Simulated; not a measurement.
Rows from a G0W0 calculation on PtSe2 (layers cut from the bulk crystal) (G0W0 on PBE, plane waves, PAW; 6×6×1 mesh, 614 empty bands, screening to 70 eV), in eV. Spin-orbit coupling is left out.

| row | k | band | start | Σx | Σc at the solution | Vxc |
| --- | --- | --- | --- | --- | --- | --- |
| A | Γ | v1 | -5.037 | -16.326 | 0.542 | -15.670 |
| B | (0.333, 0.333, 0.000) | c1 | -4.376 | -17.037 | -2.675 | -20.153 |
| C | (0.333, 0.333, 0.000) | v1 | -6.543 | -24.122 | 3.168 | -20.776 |
| D | Γ | v2 | -5.720 | -17.651 | 1.350 | -16.120 |
| E | Γ | c1 | -3.167 | -17.120 | -2.603 | -20.163 |

**Question.** Give the quasiparticle energies and the shift of each level.

The quasiparticle equation reads E = start + Σx + Σc(E) − Vxc.

| row | E (eV) | shift (eV) |
| --- | --- | --- |
| A | -5.151 | −0.114 |
| B | -3.936 | +0.440 |
| C | -6.720 | −0.177 |
| D | -5.901 | −0.181 |
| E | -2.727 | +0.440 |

The gap over the computed points goes from 0.66 eV to 1.22 eV.

Limits: not at the basis limit; coarse mesh for a sheet; no spin polarisation; d states lean on the start; no spin-orbit coupling.

Cost of the run (G0W0, PBE, PtSe2, 6 atoms, k-mesh 6×6×1, cutoff 420 eV, 614 empty bands, screening cutoff 70 eV, contour deformation): 54 s of wall time on 1 × NVIDIA H100 80GB HBM3 (shared by up to 6 runs) with 3 threads of AMD EPYC 7R13 (Zen 3), shared host.

[Runs of the session that timed out or met a known fault of the program may be left out.]

[Cells called generated may have been cut or substituted from an entry of the Crystallography Open Database or the Materials Project.]

[Hosts, paths, dates, database ids (printed as entryN), source tags and the programs' standing remarks are cut or masked in the printed files.]
